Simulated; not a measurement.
```
! title: MgB2 (P6/mmm): phonon-mediated transition temperature
! method: DFT PBE, scalar-relativistic, plane waves, PAW
! program: unnamed code
! settings of one run: cutoff 420 eV, 12×12×9 k-mesh, Methfessel-Paxton occupations, smearing width 0.2 eV, 18×18×12 scattering mesh, 3×3×3 q-mesh
! cost: 7 runs, 2.3 min in all on 8 threads of Intel Xeon 6975P-C (Granite Rapids), shared host (the runs of this entry)
! notes: The program’s warnings: phonon interpolation lacks quadrupole term. By the run’s own test λ is not converged in the fine mesh: it moves by 4 % between the two finest, and by up to 29 % in the other runs. The run’s transport test calls it not converged in the mesh; ρ(300 K) moves by 8 % in the component that moves most. μ* is a typed number, phonons are harmonic, and spin fluctuations are left out; at μ* = 0.13 McMillan’s formula turns 1 % in λ into about 3.2 % in Tc.
! meshes: q 3×3×3, k 12×12×9, scattering 18×18×12
! coupling constant λ: 0.651
! log mean phonon energy ħω_log: 59.7 meV
! Allen–Dynes Tc at μ* = 0.1: 20.6 K
! Allen–Dynes Tc at μ* = 0.13: 15.2 K
! anisotropic Eliashberg Tc at μ* = 0.1: 40.1 K
! anisotropic Eliashberg Tc at μ* = 0.13: 35.5 K
CELL_PARAMETERS angstrom
3.07830 0.00000 0.00000
-1.53915 2.66588 0.00000
0.00000 0.00000 3.51465
ATOMIC_POSITIONS crystal
Mg 0.00000 0.00000 0.00000
B 0.33333 0.66667 0.50000
B 0.66667 0.33333 0.50000
```

[Logs are printed without paths, hosts, clocks, repeated set-up lines and the standing remarks that a program may print on its own settings, such as how far it seeks lower states.]

[Hosts, paths, dates, database ids (printed as entryN), source tags and the programs' standing remarks are cut or masked in the printed files.]
